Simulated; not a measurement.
## ZnS (F-43m): V_S-H, q = +1

Aim: the structure, spin and electronic states of V_S-H in ZnS (F-43m) with charge +1. The model is a cell of 54 host atoms with 1 S taken out and 1 H put in.

Calculated with an electronic-structure code; plane-wave PAW DFT, r2SCAN; relaxation and single points of a defect supercell at fixed charge in a uniform background.

## (1) The structure

The cell holds 54 atoms: 27 Zn, 26 S and 1 H. Its edges and angles: a = 11.435 Å, b = 11.435 Å, c = 11.435 Å, α = 60.0°, β = 60.0°, γ = 60.0°. It derives from ZnS (space group F-43m). Nearest the centre at fractional (0.250, 0.583, 0.583): H54 at 0.63 Å, Zn34 at 2.33 Å, Zn16 at 2.33 Å, Zn32 at 2.33 Å, Zn28 at 2.33 Å, S15 at 3.81 Å, S11 at 3.81 Å, S51 at 3.81 Å. The cell carries charge +1.

As a file:

```xyz
54
Lattice="0.0000 8.0855 8.0855 8.0855 0.0000 8.0855 8.0855 8.0855 0.0000" Properties=species:S:1:pos:R:3 pbc="T T T"
Zn    0.0000    0.0000    0.0000
S     4.0427    4.0427    4.0427
Zn    2.6952    2.6952    0.0000
S     6.7379    6.7379    4.0427
Zn    5.3903    5.3903    0.0000
S     9.4331    9.4331    4.0427
Zn    2.6952    0.0000    2.6952
S     6.7379    4.0427    6.7379
Zn    5.3903    2.6952    2.6952
Zn    8.0855    5.3903    2.6952
S    12.1282    9.4331    6.7379
Zn    5.3903    0.0000    5.3903
S     9.4331    4.0427    9.4331
Zn    8.0855    2.6952    5.3903
S    12.1282    6.7379    9.4331
Zn   10.7806    5.3903    5.3903
S    14.8234    9.4331    9.4331
Zn    0.0000    2.6952    2.6952
S     4.0427    6.7379    6.7379
Zn    2.6952    5.3903    2.6952
S     6.7379    9.4331    6.7379
Zn    5.3903    8.0855    2.6952
S     9.4331   12.1282    6.7379
Zn    2.6952    2.6952    5.3903
S     6.7379    6.7379    9.4331
Zn    5.3903    5.3903    5.3903
S     9.4331    9.4331    9.4331
Zn    8.0855    8.0855    5.3903
S    12.1282   12.1282    9.4331
Zn    5.3903    2.6952    8.0855
S     9.4331    6.7379   12.1282
Zn    8.0855    5.3903    8.0855
S    12.1282    9.4331   12.1282
Zn   10.7806    8.0855    8.0855
S    14.8234   12.1282   12.1282
Zn    0.0000    5.3903    5.3903
S     4.0427    9.4331    9.4331
Zn    2.6952    8.0855    5.3903
S     6.7379   12.1282    9.4331
Zn    5.3903   10.7806    5.3903
S     9.4331   14.8234    9.4331
Zn    2.6952    5.3903    8.0855
S     6.7379    9.4331   12.1282
Zn    5.3903    8.0855    8.0855
S     9.4331   12.1282   12.1282
Zn    8.0855   10.7806    8.0855
S    12.1282   14.8234   12.1282
Zn    5.3903    5.3903   10.7806
S     9.4331    9.4331   14.8234
Zn    8.0855    8.0855   10.7806
S    12.1282   12.1282   14.8234
Zn   10.7806   10.7806   10.7806
S    14.8234   14.8234   14.8234
H     9.7986    7.1034    7.1034
```

Screening for the image-charge correction: ε∞ = 6.09, ε0 = 9.21, computed on the host (DFPT, PBEsol, on the r2SCAN cell), and a cell off the functional's own equilibrium shifts the ionic part.

The cell's shortest repeat is 11.4 Å.

## (2) Geometry, r2SCAN

Each atom starts 0.05 Å or so off its site in a random direction: a symmetric start keeps its symmetry, and would miss off-centre moves and Jahn–Teller distortions. Forces are taken at one point at (¼, ¼, ¼). The cell holds 1 electron fewer than the neutral one, with a uniform background that keeps it neutral on the whole.

Contents of qp1.relax/input.yaml:

```yaml
crystal:
  lattice:
    - [0.0, 2.69516123, 2.69516123]
    - [2.69516123, 0.0, 2.69516123]
    - [2.69516123, 2.69516123, 0.0]
  atoms:
    - { symbol: Zn, position: [0.0, 0.0, 0.0] }
    - { symbol: S, position: [0.75, 0.75, 0.75] }
  supercell: [3, 3, 3]
  defects:
    - { vacancy: 9 }
    - { interstitial: { symbol: H, position: [0.272605, 0.605938, 0.605938] } }
total_charge: 1
basis:
  ecutwfc: 500
  xc_grid: 2
hamiltonian:
  xc: r2scan
  pseudopotentials: { kind: paw, paw: { folder: soft_1 } }
kpoints:
  mp_grid: { grid: [1, 1, 1], shift: [0.25, 0.25, 0.25] }
scf:
  occupations: { method: fixed }
  max_iter: 100
output:
  forces: true
  charged_corrections:
    epsilon: 6.09
    static_epsilon: 9.21
    defect_position: [0.25, 0.583333, 0.583333]
relax:
  f_tol: 0.02
  max_steps: 80
  random_displacement: { amplitude: 0.05, seed: 9910 }
checkpoint:
  write: "../qp1.relax.run"
  compress: false
  write_wavefunctions: true
  write_every: 100000
```

On the command line:

```sh
$ dft run input.yaml --threads 4 --pin off --max-ram 15073MiB --backend cpu --events-out ev --progress --plain --runs-dir out
```

Numbers of over 12 decimals in the logs are rounded to 6 here.

Output:

```text
[... repeated set-up lines and file paths are left out, and long positions are rounded to six places ...]
Engine: dft, aarch64-unknown-linux-gnu
Pseudopotentials: kind: paw
Pseudopotential: Zn, paw, valence charge 12, recommended cutoff 500 eV (meta_gga), soft_1/Zn.paw
Pseudopotential: S, paw, valence charge 6, recommended cutoff 500 eV (meta_gga), soft_1/S.paw
Pseudopotential: H, paw, valence charge 1, recommended cutoff 500 eV (meta_gga), soft_1/H.paw
Functional definition: r2SCAN
  parameter k0 = 0.174
  parameter k1 = 0.065
  parameter a1 = 4.9479
  exchange = r2scan_x(k0 = k0, k1 = k1, a1 = a1)
  correlation = r2scan_c
Crystal: 54 atoms, lattice volume = 1057.178 Å³
Basis set: ecut = 500 eV, 26813 PW (Γ), exchange–correlation on 180×180×180 points (8 copies of the dense FFT grid, shifted against one another)
Bands: 294, of which v1, the nominal top of the filled ones, is band 240 counted from 1 (239 counted from 0)
Symmetry: 1 space group operations
k-points: 1
Non-local potential: Zn, projectors of the file, l = 0: 2, l = 1: 2, l = 2: 3, l = 3: 1
Non-local potential: S, projectors of the file, l = 0: 2, l = 1: 2, l = 2: 1
Non-local potential: H, projectors of the file, l = 0: 2, l = 1: 1
PAW form: soft (Blöchl's): semilocal exchange-correlation on the pseudo side does not see the compensation charge
PAW frozen core: Zn, regenerated for the run's functional (the file was generated under x = pbe(κ = 0.804, μ = 0.219515), c = pbe(β = 0.066725))
PAW frozen core: S, regenerated for the run's functional (the file was generated under x = pbe(κ = 0.804, μ = 0.219515), c = pbe(β = 0.066725))
PAW one-centre angular grid: Zn, 590 points (default); XC on 160 Gauss nodes
PAW one-centre angular grid: S, 302 points (default); XC on 160 Gauss nodes
PAW one-centre angular grid: H, 302 points (default); XC on 160 Gauss nodes
Initial density: superposition of atomic densities (chi_scale 0.1, normalization cell, long waves kept (reshape's long-wave potential 0.16 eV rms))
Initial wavefunctions: pseudopotential atomic-orbital guess
Functional: x = r2scan, c = r2scan; τ floored in thin density (d = 2e-4 eV/Å³)
SCF iter   1: F=—  HF=-113416.711166 eV  |F-HF|=—  |Δ(HF+E_count)|=         —  Δρ=6.13e-2  dr2=2.18e1  dr2_τ=3.94e-1  ethr=3.10e-3  ⟨swp⟩=5.0  Hψ=1069  notcnv=0  defer=50
preconditioner: auto → Resta (q_TF=auto, 2.392 Å⁻¹)  ε∞=5.4  [insulator: Δε(μ)=2.380 eV  Ē_g=11.978 eV  n_scr=258 (ndim 8)  ℏωp=25.0 eV  f_vac=0.001  ε∞_Penn≈5.4]
SCF iter   2: F=—  HF=-113413.323037 eV  |F-HF|=—  |Δ(HF+E_count)|=    3.39e0  Δρ=1.89e-2  dr2=3.29e0  dr2_τ=5.36e-2  ethr=3.10e-3  ⟨swp⟩=2.0  Hψ=538  notcnv=0  defer=50
SCF iter   3: F=—  HF=-113413.300615 eV  |F-HF|=—  |Δ(HF+E_count)|=   2.24e-2  Δρ=1.35e-2  dr2=1.42e0  dr2_τ=1.23e-2  ethr=6.86e-4  ⟨swp⟩=2.0  Hψ=538  notcnv=0  defer=50
SCF iter   4: F=—  HF=-113413.298061 eV  |F-HF|=—  |Δ(HF+E_count)|=   2.55e-3  Δρ=4.25e-3  dr2=1.18e-1  dr2_τ=1.39e-3  ethr=2.97e-4  ⟨swp⟩=2.0  Hψ=461  notcnv=0  defer=52
SCF iter   5: F=—  HF=-113413.328449 eV  |F-HF|=—  |Δ(HF+E_count)|=   3.04e-2  Δρ=1.49e-3  dr2=1.20e-2  dr2_τ=3.32e-4  ethr=2.47e-5  ⟨swp⟩=3.0  Hψ=537  notcnv=0  defer=52
SCF iter   6: F=—  HF=-113413.326900 eV  |F-HF|=—  |Δ(HF+E_count)|=   1.55e-3  Δρ=6.90e-4  dr2=2.70e-3  dr2_τ=3.57e-5  ethr=2.51e-6  ⟨swp⟩=2.0  Hψ=460  notcnv=0  defer=52
SCF iter   7: F=—  HF=-113413.328016 eV  |F-HF|=—  |Δ(HF+E_count)|=   1.12e-3  Δρ=2.10e-4  dr2=3.94e-4  dr2_τ=6.85e-6  ethr=5.62e-7  ⟨swp⟩=2.0  Hψ=460  notcnv=0  defer=52
SCF iter   8: F=—  HF=-113413.328165 eV  |F-HF|=—  |Δ(HF+E_count)|=   1.49e-4  Δρ=5.17e-5  dr2=1.62e-5  dr2_τ=3.43e-7  ethr=8.22e-8  ⟨swp⟩=2.0  Hψ=440  notcnv=0  defer=52
SCF iter   9: F=—  HF=-113413.328181 eV  |F-HF|=—  |Δ(HF+E_count)|=   1.63e-5  Δρ=4.36e-5  dr2=9.91e-6  dr2_τ=9.59e-8  ethr=2.08e-9  ⟨swp⟩=5.0  Hψ=1169  notcnv=0
SCF iter  10: F=-113413.328176 eV  HF=-113413.328176 eV  |F-HF|=5.77e-8  |Δ(HF+E_count)|=   5.00e-6  Δρ=6.60e-6  dr2=3.93e-7  dr2_τ=1.65e-8  ethr=2.06e-9  ⟨swp⟩=5.0  Hψ=1065  notcnv=0
SCF 1 converged in 10 iterations: F = -113413.328176 eV  dr2 = 3.93e-7
  greatest PAW one-centre occupation: 0.984 electrons in one spin orbital (limit 2), on the Zn atom at site 27 (counted from 0), in its partial waves of l = 2
relax step   1: F+E_penalty+E_count = -113413.32817643 eV  Δ(F+E_penalty+E_count) = +0.000e0 eV  max|allowed force component| = 9.981e-1 eV/Å  Δτ_max = 0.0000 Å  (10 SCF iters, dr2 threshold 1.00e-5 eV, accepted)
[... the SCF cycles and remarks between the steps are left out from here to the last step ...]
relax step   2: F+E_penalty+E_count = -113414.08426855 eV  Δ(F+E_penalty+E_count) = -7.561e-1 eV  max|allowed force component| = 5.372e-1 eV/Å  Δτ_max = 0.1962 Å  (6 SCF iters, dr2 threshold 6.23e-5 eV, accepted)
relax step   3: F+E_penalty+E_count = -113414.39166975 eV  Δ(F+E_penalty+E_count) = -3.074e-1 eV  max|allowed force component| = 3.043e-1 eV/Å  Δτ_max = 0.2000 Å  (7 SCF iters, dr2 threshold 1.80e-5 eV, accepted)
relax step   4: F+E_penalty+E_count = -113414.41288743 eV  Δ(F+E_penalty+E_count) = -2.122e-2 eV  max|allowed force component| = 1.269e-1 eV/Å  Δτ_max = 0.0808 Å  (5 SCF iters, dr2 threshold 2.68e-5 eV, accepted)
relax step   5: F+E_penalty+E_count = -113414.41941407 eV  Δ(F+E_penalty+E_count) = -6.527e-3 eV  max|allowed force component| = 7.259e-2 eV/Å  Δτ_max = 0.0266 Å  (6 SCF iters, dr2 threshold 2.80e-6 eV, accepted)
relax step   6: F+E_penalty+E_count = -113414.42071551 eV  Δ(F+E_penalty+E_count) = -1.301e-3 eV  max|allowed force component| = 1.365e-2 eV/Å  Δτ_max = 0.0128 Å  (6 SCF iters, dr2 threshold 9.16e-7 eV, accepted)
iter 1 solved again at ethr=2.08e-11 eV; its pass at ethr=3.10e-3 eV (dr2=9.96e-8 eV) is discarded
SCF iter   1: F=—  HF=-113414.420716 eV  |F-HF|=—  |Δ(HF+E_count)|=         —  Δρ=2.95e-6  dr2=9.98e-8  dr2_τ=2.97e-9  ethr=2.08e-11  ⟨swp⟩=1.0  Hψ=740  notcnv=0  defer=49
SCF iter   2: F=-113414.420716 eV  HF=-113414.420716 eV  |F-HF|=4.85e-9  |Δ(HF+E_count)|=   8.75e-9  Δρ=1.65e-6  dr2=3.57e-8  dr2_τ=4.79e-10  ethr=2.08e-11  ⟨swp⟩=5.0  Hψ=993  notcnv=0
SCF 7 converged in 2 iterations: F = -113414.420716 eV  dr2 = 3.57e-8
relax step   7: F+E_penalty+E_count = -113414.42071554 eV  Δ(F+E_penalty+E_count) = -2.643e-8 eV  max|allowed force component| = 1.365e-2 eV/Å  Δτ_max = 0.0000 Å  (2 SCF iters, accepted)
NSCF: frozen V_eff on 1 k-points
the band table was solved once a step of the walk had ended and its energy, with any forces and stress, was formed, with the checks that follow a solve (1314 applications of the Hamiltonian). They found nothing against the state; [...]
iter 1 solved again at ethr=7.42e-12 eV; its pass at ethr=3.10e-3 eV (dr2=3.56e-8 eV) is discarded
SCF iter   1: F=—  HF=-113414.420716 eV  |F-HF|=—  |Δ(HF+E_count)|=         —  Δρ=1.65e-6  dr2=3.57e-8  dr2_τ=4.79e-10  ethr=7.42e-12  ⟨swp⟩=1.0  Hψ=819  notcnv=0
SCF iter   2: F=-113414.420716 eV  HF=-113414.420716 eV  |F-HF|=2.91e-9  |Δ(HF+E_count)|=   6.05e-9  Δρ=9.99e-7  dr2=1.77e-8  dr2_τ=1.63e-10  ethr=7.42e-12  ⟨swp⟩=3.0  Hψ=754  notcnv=0
SCF 8 converged in 2 iterations: F = -113414.420716 eV  dr2 = 1.77e-8
NSCF: frozen V_eff on 1 k-points
the band table was solved once a step of the walk had ended and its energy, with any forces and stress, was formed, with the checks that follow a solve (904 applications of the Hamiltonian). They found nothing against the state; [...]
SCF converged after 2 iterations
Free energy (F): -113414.420716 eV
Harris-Foulkes:  -113414.420716 eV  (|F-HF|=2.91e-9)
Internal energy: -113414.420716 eV  (E = F + TS)
E sigma→0 (E₀):  -113414.420716 eV
Fermi energy:    5.335386 eV
--- Per-component energies (eV) ---
  E_band       = -122.585347
  E_kinetic    = 6699.711892
  E_local      = -61774.532398  (includes V_loc(G=0)·N_el)
  E_nonlocal   = 23203.169425
  E_hartree    = 23656.084041
  E_xc         = -4070.899433
  E_vxc        = -3701.117461  (∫ρ·V_xc dr)
  E_paw        = -67782.624911  (= ΣΔE_a)
  E_vpaw       = -12041.560381  (= ΣTr[D̂ρ^β])
  E_aug_tail   = 0.001826  (compensation charges beyond the density's cutoff)
  E_vtau       = 179.570449  (kinetic-family band-sum trace: ∫τ·v_τ [+ j·A + Jᵃ·Aᵃ] dr)
  E_ewald      = -33337.546566
  E_core_change = -7.784590  (= ΣΔE_core)
  E_smearing   = -0.000000  (= −TS)
  E_closure    = 0.000000  (closes the sum)
  E_deformation_potential = 11.725829  (in the stress; not in F)
  Σ components = -113414.420716   (vs F -113414.420716, Δ=0.00e0)
--- Forces (eV/Å), atoms counted from 1 ---
  atom   1  Zn     0.00081786     0.00009534    -0.00045643
  atom   2  S     -0.00524167    -0.00039818     0.00103780
  [... 8 atoms left out ...]
  atom  11  S     -0.00161136    -0.00110836     0.00015966
  [... 3 atoms left out ...]
  atom  15  S     -0.00262167    -0.00089176    -0.00021216
  atom  16  Zn     0.00084128    -0.00324363    -0.00123045
  [... 10 atoms left out ...]
  atom  27  S     -0.00139322     0.00168492    -0.00131507
  atom  28  Zn    -0.00414466     0.00122140     0.00066359
  [... 3 atoms left out ...]
  atom  32  Zn    -0.00127187    -0.00171315    -0.00064023
  [... 1 atom left out ...]
  atom  34  Zn     0.01366999     0.01285139     0.01233813
  [... 12 atoms left out ...]
  atom  47  S      0.00172768    -0.00142433    -0.00221213
  [... 3 atoms left out ...]
  atom  51  S     -0.00389162    -0.00095646     0.00154229
  [... 2 atoms left out ...]
  atom  54  H     -0.00885411    -0.00981435    -0.00965651
  max |Σ_I F_I| component: 1.70e-3 eV/Å
--- Charged-cell corrections in eV (Makov–Payne, q = +1.000 e, ε = 9.210) ---
  F (periodic)     = -113414.420716  (uncorrected; the corrections below are reported, never added to it)
  E_corr1          = +0.221642  (monopole, q²α_M/2εL)
  F Makov-Payne    = -113414.199073  (F + E_corr1; no measured alignment; for a localised charge, not one spread in a band: unchecked)
  no potential alignment in this run, which stands beside a crystal: run the host's input off dft write-host-input, and read the two finished runs by dft place-levels (neither reads a slab, a wire or a sheet, whose cell leaves a vacuum)
--- Band table (eV) ---
  k-point 0: bands = ["-8.2320", "-7.8515", "-7.7138", "-7.7124", [... 286 left out ...] "12.5466", "12.7760", "12.7787", "12.8025"]
--- Relaxed structure (7 steps of the walk, 7 accepted, 0 SCFs on fresh bases) ---
  F+E_penalty+E_count = -113414.42071554 eV   max|allowed force component| = 1.365e-2 eV/Å
  atoms:
    - { symbol: Zn, position: [0.000742, -0.000234, 0.000399] }
    - { symbol: S, position: [0.251055, 0.250912, 0.251269] }
    [... 8 atoms left out ...]
    - { symbol: S, position: [0.251778, 0.584579, 0.911256] }
    [... 3 atoms left out ...]
    - { symbol: S, position: [0.251656, 0.911059, 0.585018] }
    - { symbol: Zn, position: [-0.035093, 0.679678, 0.680263] }
    [... 10 atoms left out ...]
    - { symbol: S, position: [0.578233, 0.584515, 0.585005] }
    - { symbol: Zn, position: [0.346821, 0.297740, 0.680260] }
    [... 3 atoms left out ...]
    - { symbol: Zn, position: [0.346480, 0.679326, 0.299778] }
    [... 1 atom left out ...]
    - { symbol: Zn, position: [0.323962, 0.656749, 0.656755] }
    [... 12 atoms left out ...]
    - { symbol: S, position: [0.918708, 0.582685, 0.920082] }
    [... 3 atoms left out ...]
    - { symbol: S, position: [0.918663, 0.919516, 0.583338] }
    [... 2 atoms left out ...]
    - { symbol: H, position: [0.265522, 0.598183, 0.596577] }
```

The job ended after 2.8 min (4 threads of Arm Neoverse V2, shared host; peak memory 2.8 GiB).

Relaxation path:

```csv
step,energy less that of the first step (eV),largest force component (eV/Å)
1,0.0000,0.9981
2,-0.7561,0.5372
3,-1.0635,0.3043
4,-1.0847,0.1269
5,-1.0912,0.0726
6,-1.0925,0.0136
7,-1.0925,0.0137
```

The atoms that moved most (Å, from the sites as typed, ahead of the random displacement, the mean shift of all atoms taken out):

```csv
atom,dx,dy,dz,length
Zn16,0.214,-0.179,-0.179,0.332
Zn28,-0.179,0.214,-0.179,0.331
Zn32,-0.170,-0.170,0.208,0.318
Zn34,-0.161,-0.161,-0.157,0.277
H54,-0.139,-0.138,-0.121,0.230
S11,-0.035,-0.035,0.024,0.054
Zn46,0.037,0.023,0.032,0.054
Zn20,0.032,0.036,0.024,0.054
```

The largest force component ends at 0.0137 eV/Å, within the tolerance of 0.02 eV/Å. The energy fell by 1.09 eV, counted from the randomly displaced start.

The atoms nearest to the centre after the run:

```csv
atom,distance (Å)
H54,0.407
Zn34,2.061
Zn32,2.648
Zn16,2.662
Zn28,2.667
S15,3.767
S11,3.767
S27,3.770
S8,3.798
S45,3.801
S4,3.804
S13,3.815
S51,3.817
S25,3.817
S47,3.820
S21,3.822
```

Neighbours of the added atoms: H54: Zn34 1.65, Zn32 2.79, Zn28 2.83 Å.

(Part 1 of 2 ends here.)

[Logs are printed without paths, hosts, clocks, repeated set-up lines and the standing remarks that a program may print on its own settings, such as how far it seeks lower states.]

[Hosts, paths, dates, database ids (printed as entryN), source tags and the programs' standing remarks are cut or masked in the printed files.]

[A defect's name tells the site on which it was built; relaxed atoms can leave that site.]

[For some hosts the program warned that the k-mesh of the response run may be too coarse for force constants and the static dielectric constant; such warnings are not shown here.]
